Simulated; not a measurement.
# Elastic response of R-3 (COD entry) BaTiB2O6, displaced supercell (120 atoms), part 3 of 3

Aim: relax R-3 (COD entry) BaTiB2O6, displaced supercell (120 atoms), then change its volume and shape to read moduli from the stress.

Kohn-Sham DFT, PBE, PAW (set soft_2), plane waves.

The cell: 12 Ba, 12 Ti, 24 B and 72 O. Sampling is at Γ alone. Spin–orbit coupling is left out.

So far. Step 8 (Volume +6 %): The relaxation converged after 4 steps, 0.729 eV below its start, with a largest force component of 0.0072 eV/Å. Step 8 (Volume +6 %): Volume +6 %: the energy stands 1.63 eV above that of the reference, at a pressure of -5.61 GPa.

### 9. Volume -10 %

The relaxed cell is scaled to another volume.

input.yaml

```yaml
crystal:
  lattice:
    - [9.73571, -0.00018, 0.00038]
    - [-4.86802, 8.43143, 0.00014]
    - [0.00062, 0.00062, 16.36708]
  atoms:
    [... the 120 atom lines of step 4 ...]
kpoints:
  mp_grid: { grid: [1, 1, 1] }
hamiltonian:
  xc: pbe
scf:
  occupations: { method: fermi_dirac, width: 0.025 }
output:
  forces: true
  eigenvalues: true
  stress: true
relax:
  f_tol: 0.05
  max_steps: 70
```

Started as:

```sh
$ dft run input.yaml --threads 4 --pin off --max-ram 8192MiB --backend cpu --events-out ev --progress --plain --runs-dir out
```

Numbers of over 12 decimals in the logs are rounded to 6 here.

The log of the run:

```text
[...]
Crystal: 120 atoms, lattice volume = 1343.493 Å³
Basis set: ecut = 420 eV, 26251 PW (Γ), exchange–correlation on 144×144×240 points (8 copies of the dense FFT grid, shifted against one another)
Bands: 504, of which v1, the nominal top of the filled ones, is band 384 counted from 1 (383 counted from 0)
Symmetry: 1 space group operations
[...]
k-points: 1
[...]
SCF iter   1: F=—  HF=-146137.584056 eV  |F-HF|=—  |Δ(HF+E_count)|=         —  Δρ=3.67e-3  dr2=1.72e-1  ethr=1.77e-3  ⟨swp⟩=6.0  Hψ=2168  notcnv=0  defer=55
[...]
SCF iter   5: F=—  HF=-146137.586360 eV  |F-HF|=—  |Δ(HF+E_count)|=   3.46e-4  Δρ=4.73e-5  dr2=3.36e-5  ethr=4.24e-8  ⟨swp⟩=2.0  Hψ=782  notcnv=0  defer=106
SCF iter   6: F=-146137.586365 eV  HF=-146137.586365 eV  |F-HF|=5.49e-7  |Δ(HF+E_count)|=   4.98e-6  Δρ=1.09e-5  dr2=2.18e-6  ethr=4.38e-9  ⟨swp⟩=15.0  Hψ=3020  notcnv=0
SCF 1 converged in 6 iterations: F = -146137.586365 eV  dr2 = 2.18e-6
[...]
relax step   1: F+E_penalty+E_count = -146137.58636530 eV  Δ(F+E_penalty+E_count) = +0.000e0 eV  max|allowed force component| = 1.274e0 eV/Å  Δτ_max = 0.0000 Å  (6 SCF iters, dr2 threshold 6.25e-5 eV, accepted)
[...]
relax step   2: F+E_penalty+E_count = -146139.51506373 eV  Δ(F+E_penalty+E_count) = -1.929e0 eV  max|allowed force component| = 6.456e-1 eV/Å  Δτ_max = 0.0952 Å  (7 SCF iters, dr2 threshold 1.00e-4 eV, accepted)
[...]
relax step   3: F+E_penalty+E_count = -146139.98557311 eV  Δ(F+E_penalty+E_count) = -4.705e-1 eV  max|allowed force component| = 1.396e-1 eV/Å  Δτ_max = 0.0644 Å  (6 SCF iters, dr2 threshold 2.60e-5 eV, accepted)
relax step   4: F+E_penalty+E_count = -146140.00615309 eV  Δ(F+E_penalty+E_count) = -2.058e-2 eV  max|allowed force component| = 1.102e-2 eV/Å  Δτ_max = 0.0083 Å  (8 SCF iters, accepted)
relax step   5: F+E_penalty+E_count = -146140.00620488 eV  Δ(F+E_penalty+E_count) = -5.179e-5 eV  max|allowed force component| = 1.264e-2 eV/Å  Δτ_max = 0.0087 Å  (7 SCF iters, accepted)
relax step   6: F+E_penalty+E_count = -146140.00624512 eV  Δ(F+E_penalty+E_count) = -4.024e-5 eV  max|allowed force component| = 1.525e-2 eV/Å  Δτ_max = 0.0024 Å  (6 SCF iters, accepted)
relax step   7: F+E_penalty+E_count = -146140.00639063 eV  Δ(F+E_penalty+E_count) = -1.455e-4 eV  max|allowed force component| = 2.713e-3 eV/Å  Δτ_max = 0.0015 Å  (6 SCF iters, accepted)
relax step   8: F+E_penalty+E_count = -146140.00640923 eV  Δ(F+E_penalty+E_count) = -1.860e-5 eV  max|allowed force component| = 2.351e-3 eV/Å  Δτ_max = 0.0006 Å  (4 SCF iters, accepted)
relax step   9: F+E_penalty+E_count = -146140.00644921 eV  Δ(F+E_penalty+E_count) = -3.999e-5 eV  max|allowed force component| = 4.239e-3 eV/Å  Δτ_max = 0.0019 Å  (6 SCF iters, accepted)
relax step  10: F+E_penalty+E_count = -146140.00658884 eV  Δ(F+E_penalty+E_count) = -1.396e-4 eV  max|allowed force component| = 1.754e-2 eV/Å  Δτ_max = 0.0070 Å  (7 SCF iters, accepted)
relax step  11: F+E_penalty+E_count = -146140.00818721 eV  Δ(F+E_penalty+E_count) = -1.598e-3 eV  max|allowed force component| = 1.086e-1 eV/Å  Δτ_max = 0.0547 Å  (9 SCF iters, accepted)
relax step  12: F+E_penalty+E_count = -146140.01289533 eV  Δ(F+E_penalty+E_count) = -4.708e-3 eV  max|allowed force component| = 1.705e-1 eV/Å  Δτ_max = 0.0480 Å  (7 SCF iters, dr2 threshold 1.18e-5 eV, accepted)
relax step  13: F+E_penalty+E_count = -146140.02198194 eV  Δ(F+E_penalty+E_count) = -9.087e-3 eV  max|allowed force component| = 1.950e-1 eV/Å  Δτ_max = 0.0397 Å  (6 SCF iters, dr2 threshold 2.91e-5 eV, accepted)
relax step  14: F+E_penalty+E_count = -146140.03431746 eV  Δ(F+E_penalty+E_count) = -1.234e-2 eV  max|allowed force component| = 1.968e-1 eV/Å  Δτ_max = 0.0326 Å  (6 SCF iters, dr2 threshold 3.80e-5 eV, accepted)
relax step  15: F+E_penalty+E_count = -146140.04841723 eV  Δ(F+E_penalty+E_count) = -1.410e-2 eV  max|allowed force component| = 1.936e-1 eV/Å  Δτ_max = 0.0287 Å  (6 SCF iters, dr2 threshold 3.87e-5 eV, accepted)
relax step  16: F+E_penalty+E_count = -146140.11541039 eV  Δ(F+E_penalty+E_count) = -6.699e-2 eV  max|allowed force component| = 3.135e-1 eV/Å  Δτ_max = 0.1950 Å  (7 SCF iters, dr2 threshold 3.63e-5 eV, accepted)
relax step  17: F+E_penalty+E_count = -146140.25537318 eV  Δ(F+E_penalty+E_count) = -1.400e-1 eV  max|allowed force component| = 2.233e-1 eV/Å  Δτ_max = 0.2000 Å  (7 SCF iters, dr2 threshold 9.52e-5 eV, accepted)
relax step  18: F+E_penalty+E_count = -146140.22319474 eV  Δ(F+E_penalty+E_count) = +3.218e-2 eV  max|allowed force component| = 3.532e-1 eV/Å  Δτ_max = 0.1797 Å  (7 SCF iters, dr2 threshold 2.53e-5 eV, rejected (line search))
relax step  19: F+E_penalty+E_count = -146140.32774466 eV  Δ(F+E_penalty+E_count) = -7.237e-2 eV  max|allowed force component| = 1.070e-1 eV/Å  Δτ_max = 0.0899 Å  (10 SCF iters, accepted)
relax step  20: F+E_penalty+E_count = -146140.32925190 eV  Δ(F+E_penalty+E_count) = -1.507e-3 eV  max|allowed force component| = 3.640e-1 eV/Å  Δτ_max = 0.0993 Å  (8 SCF iters, dr2 threshold 2.63e-6 eV, accepted)
relax step  21: F+E_penalty+E_count = -146140.40182174 eV  Δ(F+E_penalty+E_count) = -7.257e-2 eV  max|allowed force component| = 9.774e-2 eV/Å  Δτ_max = 0.1436 Å  (7 SCF iters, dr2 threshold 3.04e-5 eV, accepted)
relax step  22: F+E_penalty+E_count = -146140.40571245 eV  Δ(F+E_penalty+E_count) = -3.891e-3 eV  max|allowed force component| = 1.219e-1 eV/Å  Δτ_max = 0.0837 Å  (9 SCF iters, accepted)
[...]
relax step  23: F+E_penalty+E_count = -146140.42935988 eV  Δ(F+E_penalty+E_count) = -2.365e-2 eV  max|allowed force component| = 4.259e-2 eV/Å  Δτ_max = 0.1000 Å  (10 SCF iters, accepted)
SCF converged after 10 iterations
Free energy (F): -146140.429360 eV
[...]
Internal energy: -146140.429360 eV  (E = F + TS)
E sigma→0 (E₀):  -146140.429360 eV
Fermi energy:    8.760396 eV
[...]
Σ components = -146140.429360   (vs F -146140.429360, Δ=0.00e0)
--- Forces (eV/Å), atoms counted from 1 ---
  atom   1  Ba     0.00944846    -0.00654985     0.01460391
  atom   2  Ba     0.00586614     0.00534490    -0.03130301
  atom   3  Ba    -0.01389826     0.00322036     0.01720844
  atom   4  Ti     0.00026548     0.02213001     0.01481935
[...]
atom 120  O      0.00339149     0.01723364     0.01415671
  max |Σ_I F_I| component: 8.14e-6 eV/Å
--- Stress (GPa, compression-positive) ---
       14.791811       0.056106       0.348969
        0.056126      14.518363      -0.158479
        0.348949      -0.158456       8.390081
  P = ⅓ Tr σ = 12.5668 GPa (125.668 kbar)
--- Band table (eV) ---
[...]
--- Relaxed structure (23 steps of the walk, 22 accepted, 0 SCFs on fresh bases) ---
  F+E_penalty+E_count = -146140.42935988 eV   max|allowed force component| = 4.259e-2 eV/Å
  atoms:
    - { symbol: Ba, position: [1.023236, 1.002923, 1.001178] }
    - { symbol: Ba, position: [0.327090, 0.159507, 0.331809] }
    - { symbol: Ba, position: [0.168366, 0.336473, 0.667554] }
    - { symbol: Ti, position: [0.160645, 0.320022, 0.162455] }
[...]
- { symbol: O, position: [0.541442, 0.874275, 0.416744] }
```

Elapsed: 2.7 min, on 4 threads of AMD EPYC 9R45, shared host; peak memory 2.4 GiB; 10 min of CPU time.

The relaxation converged after 23 steps, 2.84 eV below its start, with a largest force component of 0.043 eV/Å.

Volume -10 %: the energy stands 5.91 eV above that of the reference, at a pressure of 12.6 GPa.

### 10. Stretched by 1 % along x

The relaxed cell is strained along x alone, which gives the stiffness along x and its coupling to y and z.

input.yaml, the sections that differ from step 9:

```yaml
crystal:
  lattice:
    - [10.18454, -0.00019, 0.00039]
    - [-5.09244, 8.7328, 0.00014]
    - [0.00065, 0.00064, 16.95211]
  atoms:
    [... the 120 atom lines of step 4 ...]
# kpoints, hamiltonian, scf, output, relax: as in step 9
```

The log of the run:

```text
[...]
Crystal: 120 atoms, lattice volume = 1507.697 Å³
Basis set: ecut = 420 eV, 29381 PW (Γ), exchange–correlation on 144×144×240 points (8 copies of the dense FFT grid, shifted against one another)
Bands: 504, of which v1, the nominal top of the filled ones, is band 384 counted from 1 (383 counted from 0)
Symmetry: 1 space group operations
[...]
k-points: 1
[...]
SCF iter   1: F=—  HF=-146146.152364 eV  |F-HF|=—  |Δ(HF+E_count)|=         —  Δρ=3.00e-3  dr2=1.32e-1  ethr=1.77e-3  ⟨swp⟩=7.0  Hψ=2352  notcnv=0  defer=30
[...]
SCF iter   5: F=—  HF=-146146.159610 eV  |F-HF|=—  |Δ(HF+E_count)|=   3.81e-4  Δρ=5.37e-5  dr2=5.07e-5  ethr=3.77e-8  ⟨swp⟩=2.0  Hψ=786  notcnv=0  defer=102
SCF iter   6: F=-146146.159616 eV  HF=-146146.159617 eV  |F-HF|=1.13e-6  |Δ(HF+E_count)|=   7.45e-6  Δρ=1.71e-5  dr2=6.18e-6  ethr=6.60e-9  ⟨swp⟩=16.0  Hψ=3140  notcnv=0
SCF 1 converged in 6 iterations: F = -146146.159616 eV  dr2 = 6.18e-6
[...]
relax step   1: F+E_penalty+E_count = -146146.15961601 eV  Δ(F+E_penalty+E_count) = +0.000e0 eV  max|allowed force component| = 3.402e-1 eV/Å  Δτ_max = 0.0000 Å  (6 SCF iters, dr2 threshold 6.25e-5 eV, accepted)
[...]
relax step   2: F+E_penalty+E_count = -146146.20505107 eV  Δ(F+E_penalty+E_count) = -4.544e-2 eV  max|allowed force component| = 1.375e-1 eV/Å  Δτ_max = 0.0111 Å  (6 SCF iters, dr2 threshold 7.23e-6 eV, accepted)
[...]
relax step   3: F+E_penalty+E_count = -146146.22536721 eV  Δ(F+E_penalty+E_count) = -2.032e-2 eV  max|allowed force component| = 2.062e-2 eV/Å  Δτ_max = 0.0121 Å  (7 SCF iters, accepted)
SCF converged after 7 iterations
Free energy (F): -146146.225367 eV
[...]
Internal energy: -146146.225367 eV  (E = F + TS)
E sigma→0 (E₀):  -146146.225367 eV
Fermi energy:    7.313572 eV
[...]
Σ components = -146146.225367   (vs F -146146.225367, Δ=0.00e0)
--- Forces (eV/Å), atoms counted from 1 ---
  atom   1  Ba    -0.00105359     0.00105597     0.00018924
  atom   2  Ba     0.00140515    -0.00034601     0.00172549
  atom   3  Ba     0.00138679     0.00021698    -0.00158548
  atom   4  Ti    -0.00094275     0.00085587    -0.00154005
[...]
atom 120  O     -0.00620543    -0.00073851     0.00665279
  max |Σ_I F_I| component: 7.79e-6 eV/Å
--- Stress (GPa, compression-positive) ---
       -2.420221      -0.002038       0.136036
       -0.002076      -0.633417      -0.098080
        0.136035      -0.098078      -0.674016
  P = ⅓ Tr σ = -1.2426 GPa (-12.426 kbar)
--- Band table (eV) ---
[...]
--- Relaxed structure (3 steps of the walk, 3 accepted, 0 SCFs on fresh bases) ---
  F+E_penalty+E_count = -146146.22536721 eV   max|allowed force component| = 2.062e-2 eV/Å
  atoms:
    - { symbol: Ba, position: [0.999817, 0.999967, 0.999830] }
    - { symbol: Ba, position: [0.333125, 0.166675, 0.333139] }
    - { symbol: Ba, position: [0.166450, 0.333328, 0.666496] }
    - { symbol: Ti, position: [0.166476, 0.333332, 0.166490] }
[...]
- { symbol: O, position: [0.560934, 0.881395, 0.431445] }
```

Run time: 24 s. Hardware: 4 threads; peak memory 2.5 GiB; 91 s of CPU time.

The relaxation converged after 3 steps, 0.0658 eV below its start, with a largest force component of 0.021 eV/Å.

Stretched by 1 % along x: the energy stands 0.111 eV above that of the reference, at a pressure of -1.24 GPa.

### 11. Compressed by 1 % along x

The relaxed cell is strained along x alone, which gives the stiffness along x and its coupling to y and z.

input.yaml, the sections that differ from step 10:

```yaml
crystal:
  lattice:
    - [9.98286, -0.00019, 0.00039]
    - [-4.9916, 8.7328, 0.00014]
    - [0.00063, 0.00064, 16.95211]
  atoms:
    [... the 120 atom lines of step 4 ...]
# kpoints, hamiltonian, scf, output, relax: as in step 10
```

The log of the run:

```text
[...]
Crystal: 120 atoms, lattice volume = 1477.840 Å³
Basis set: ecut = 420 eV, 28877 PW (Γ), exchange–correlation on 144×144×240 points (8 copies of the dense FFT grid, shifted against one another)
Bands: 504, of which v1, the nominal top of the filled ones, is band 384 counted from 1 (383 counted from 0)
Symmetry: 1 space group operations
[...]
k-points: 1
[...]
SCF iter   1: F=—  HF=-146146.165291 eV  |F-HF|=—  |Δ(HF+E_count)|=         —  Δρ=3.20e-3  dr2=1.52e-1  ethr=1.77e-3  ⟨swp⟩=7.0  Hψ=2353  notcnv=0  defer=30
[...]
SCF iter   5: F=—  HF=-146146.169039 eV  |F-HF|=—  |Δ(HF+E_count)|=   3.24e-4  Δρ=4.55e-5  dr2=3.29e-5  ethr=3.00e-8  ⟨swp⟩=2.0  Hψ=786  notcnv=0  defer=102
SCF iter   6: F=-146146.169046 eV  HF=-146146.169048 eV  |F-HF|=1.61e-6  |Δ(HF+E_count)|=   9.09e-6  Δρ=1.83e-5  dr2=5.25e-6  ethr=4.28e-9  ⟨swp⟩=15.0  Hψ=3150  notcnv=0
SCF 1 converged in 6 iterations: F = -146146.169046 eV  dr2 = 5.25e-6
[...]
relax step   1: F+E_penalty+E_count = -146146.16904600 eV  Δ(F+E_penalty+E_count) = +0.000e0 eV  max|allowed force component| = 3.734e-1 eV/Å  Δτ_max = 0.0000 Å  (6 SCF iters, dr2 threshold 6.25e-5 eV, accepted)
[...]
relax step   2: F+E_penalty+E_count = -146146.21981922 eV  Δ(F+E_penalty+E_count) = -5.077e-2 eV  max|allowed force component| = 1.453e-1 eV/Å  Δτ_max = 0.0101 Å  (6 SCF iters, dr2 threshold 8.71e-6 eV, accepted)
[...]
relax step   3: F+E_penalty+E_count = -146146.23935150 eV  Δ(F+E_penalty+E_count) = -1.953e-2 eV  max|allowed force component| = 2.003e-2 eV/Å  Δτ_max = 0.0082 Å  (7 SCF iters, accepted)
SCF converged after 7 iterations
Free energy (F): -146146.239352 eV
[...]
Internal energy: -146146.239352 eV  (E = F + TS)
E sigma→0 (E₀):  -146146.239352 eV
Fermi energy:    7.558229 eV
[...]
Σ components = -146146.239352   (vs F -146146.239352, Δ=0.00e0)
--- Forces (eV/Å), atoms counted from 1 ---
  atom   1  Ba    -0.00096682    -0.00075560     0.00095796
  atom   2  Ba    -0.00129157     0.00102052     0.00077914
  atom   3  Ba    -0.00089563    -0.00072816    -0.00071811
  atom   4  Ti     0.00064183    -0.00104292     0.00092913
[...]
atom 120  O      0.00427471    -0.00789255    -0.00176923
  max |Σ_I F_I| component: 9.49e-6 eV/Å
--- Stress (GPa, compression-positive) ---
        2.581270      -0.002503      -0.153476
       -0.002532       0.745100       0.108648
       -0.153477       0.108650       0.730826
  P = ⅓ Tr σ = 1.3524 GPa (13.524 kbar)
--- Band table (eV) ---
[...]
--- Relaxed structure (3 steps of the walk, 3 accepted, 0 SCFs on fresh bases) ---
  F+E_penalty+E_count = -146146.23935150 eV   max|allowed force component| = 2.003e-2 eV/Å
  atoms:
    - { symbol: Ba, position: [0.999822, 1.000006, 0.999813] }
    - { symbol: Ba, position: [0.333155, 0.166646, 0.333146] }
    - { symbol: Ba, position: [0.166512, 0.333347, 0.666500] }
    - { symbol: Ti, position: [0.166477, 0.333339, 0.166481] }
[...]
- { symbol: O, position: [0.556936, 0.878444, 0.431294] }
```

The job ended after 24 s (4 threads; peak memory 2.4 GiB).

The relaxation converged after 3 steps, 0.0703 eV below its start, with a largest force component of 0.020 eV/Å.

Compressed by 1 % along x: the energy stands 0.0966 eV above that of the reference, at a pressure of 1.35 GPa.

### 12. Sheared by 2 % in xy

A shear of the relaxed cell gives the modulus that volume changes can't reach.

input.yaml, the sections that differ from step 11:

```yaml
crystal:
  lattice:
    - [10.0837, 0.10065, 0.00039]
    - [-4.95469, 8.68238, 0.00014]
    - [0.00065, 0.00065, 16.95211]
  atoms:
    [... the 120 atom lines of step 4 ...]
# kpoints, hamiltonian, scf, output, relax: as in step 11
```

The log of the run:

```text
[...]
Crystal: 120 atoms, lattice volume = 1492.620 Å³
Basis set: ecut = 420 eV, 29123 PW (Γ), exchange–correlation on 144×144×240 points (8 copies of the dense FFT grid, shifted against one another)
Bands: 504, of which v1, the nominal top of the filled ones, is band 384 counted from 1 (383 counted from 0)
Symmetry: 1 space group operations
[...]
k-points: 1
[...]
SCF iter   1: F=—  HF=-146146.090270 eV  |F-HF|=—  |Δ(HF+E_count)|=         —  Δρ=3.11e-3  dr2=1.43e-1  ethr=1.77e-3  ⟨swp⟩=7.0  Hψ=2357  notcnv=0  defer=32
[...]
SCF iter   6: F=-146146.095634 eV  HF=-146146.095636 eV  |F-HF|=1.53e-6  |Δ(HF+E_count)|=   5.81e-6  Δρ=1.82e-5  dr2=7.08e-6  ethr=7.76e-9  ⟨swp⟩=15.0  Hψ=2997  notcnv=0
SCF 1 converged in 6 iterations: F = -146146.095634 eV  dr2 = 7.08e-6
[...]
relax step   1: F+E_penalty+E_count = -146146.09563448 eV  Δ(F+E_penalty+E_count) = +0.000e0 eV  max|allowed force component| = 3.376e-1 eV/Å  Δτ_max = 0.0000 Å  (6 SCF iters, dr2 threshold 6.25e-5 eV, accepted)
[...]
relax step   2: F+E_penalty+E_count = -146146.16050433 eV  Δ(F+E_penalty+E_count) = -6.487e-2 eV  max|allowed force component| = 1.898e-1 eV/Å  Δτ_max = 0.0112 Å  (5 SCF iters, dr2 threshold 7.12e-6 eV, accepted)
[...]
relax step   3: F+E_penalty+E_count = -146146.18225758 eV  Δ(F+E_penalty+E_count) = -2.175e-2 eV  max|allowed force component| = 8.969e-3 eV/Å  Δτ_max = 0.0040 Å  (7 SCF iters, accepted)
SCF converged after 7 iterations
Free energy (F): -146146.182258 eV
[...]
Internal energy: -146146.182258 eV  (E = F + TS)
E sigma→0 (E₀):  -146146.182258 eV
Fermi energy:    7.431888 eV
[...]
--- Forces (eV/Å), atoms counted from 1 ---
  atom   1  Ba    -0.00344615    -0.00047381    -0.00092840
  atom   2  Ba    -0.00224902    -0.00014465     0.00142729
  atom   3  Ba    -0.00108847    -0.00244686     0.00041616
  atom   4  Ti     0.00011056    -0.00104997     0.00056715
  atom   5  Ti     0.00129155     0.00020008     0.00290258
  atom   6  Ti    -0.00095276    -0.00078159    -0.00272497
  atom   7  B     -0.00361639    -0.00333734     0.00239364
  atom   8  B     -0.00347281    -0.00534540    -0.00077372
  atom   9  B     -0.00451623    -0.00543072    -0.00143624
  atom  10  B      0.00268123     0.00533503    -0.00349423
  atom  11  B      0.00276183     0.00509154     0.00073571
  atom  12  B      0.00366258     0.00219763     0.00153538
  atom  13  O      0.00112948     0.00763816    -0.00003380
  atom  14  O      0.00772934     0.00175245     0.00260630
[...]
atom 119  O     -0.00847342    -0.00191987    -0.00213579
  atom 120  O     -0.00699420     0.00341457     0.00394845
  max |Σ_I F_I| component: 5.63e-6 eV/Å
--- Stress (GPa, compression-positive) ---
        0.023115      -1.784463      -0.211569
       -1.784495       0.014555      -0.291980
       -0.211569      -0.291978       0.059126
  P = ⅓ Tr σ = 0.0323 GPa (0.323 kbar)
--- Band table (eV) ---
[...]
--- Relaxed structure (3 steps of the walk, 3 accepted, 0 SCFs on fresh bases) ---
  F+E_penalty+E_count = -146146.18225758 eV   max|allowed force component| = 8.969e-3 eV/Å
  atoms:
    - { symbol: Ba, position: [0.999879, 1.000012, 0.999830] }
    - { symbol: Ba, position: [0.333181, 0.166679, 0.333139] }
    - { symbol: Ba, position: [0.166531, 0.333358, 0.666491] }
    - { symbol: Ti, position: [0.166460, 0.333326, 0.166471] }
[...]
- { symbol: O, position: [0.559296, 0.880046, 0.431457] }
```

Run time: 24 s. Hardware: 4 threads; peak memory 2.5 GiB.

The relaxation converged after 3 steps, 0.0866 eV below its start, with a largest force component of 0.0090 eV/Å.

Sheared by 2 % in xy: the energy stands 0.154 eV above that of the reference, at a pressure of 0.0323 GPa.

### 13. Pressure against volume

Atoms are relaxed at each volume, in the scaled cell.

```tsv
volume change (%)	volume (Å³/atom)	energy change (meV/atom)	pressure (GPa)	largest move on relaxing (Å)	bonds	gap (eV)
-10	11.196	49.22	12.57	0.60	-	2.94
-6	11.693	17.29	7.98	0.04	-	2.82
-3	12.067	3.95	3.58	0.02	-	2.70
+0	12.440	0.00	0.01	-	-	2.55
+3	12.813	3.52	-3.05	0.02	-	2.42
+6	13.186	13.59	-5.61	0.05	-	2.27
```

### 14. Uniaxial strain and shear

Stress (GPa, compression positive) less that of the relaxed cell, atoms relaxed:

```tsv
strain	xx	yy	zz	xy	energy change (meV/atom)
stretched by 1 % along x	-2.422	-0.633	-0.693	-0.003	0.92
compressed by 1 % along x	2.579	0.745	0.712	-0.004	0.80
sheared by 2 % in xy	0.021	0.015	0.040	-1.786	1.28
```

### 15. Findings

The bulk modulus, from the slope of pressure against ln V over the three points nearest the relaxed volume, is 111 GPa; between neighbouring points the slope runs 106, 140, 117, 103 and 89 GPa from the smallest volume up, without a steady fall, so no pressure derivative is given. At -10 % some atom moved by over 0.5 Å on relaxing, so that point may sit in another local minimum. The gap goes from 2.94 eV at the smallest volume to 2.27 eV at the largest, -4.2 eV per unit of ln V by a straight line, on the run's k-points. In the Cartesian axes of the cell, finite differences give C11 = 250, C12 = 68.9, C13 = 70.2 and C66 = 89.3 GPa (the shear of 2 % is the engineering strain, εxy = 0.01). The mean of C11, C12 and C13, which equals the bulk modulus in a cubic or isotropic solid, is 130 GPa: it lies 17 % over the bulk modulus from the volumes.

**Limits.** Strains are finite and relaxations stop at the force tolerance of the input, which can leave moduli too stiff; they are those of a static cell at zero temperature. Volumes are changed with the cell's shape held, so in an anisotropic solid the modulus lies over the one under free hydrostatic load. The program notes that the SCF threshold of the relaxations is loose for the stress.

The DFT runs together took 7.8 min of wall time.

[Logs are printed without paths, hosts, clocks, repeated set-up lines and the standing remarks that a program may print on its own settings, such as how far it seeks lower states.]

[Hosts, paths, dates, database ids (printed as entryN), source tags and the programs' standing remarks are cut or masked in the printed files.]
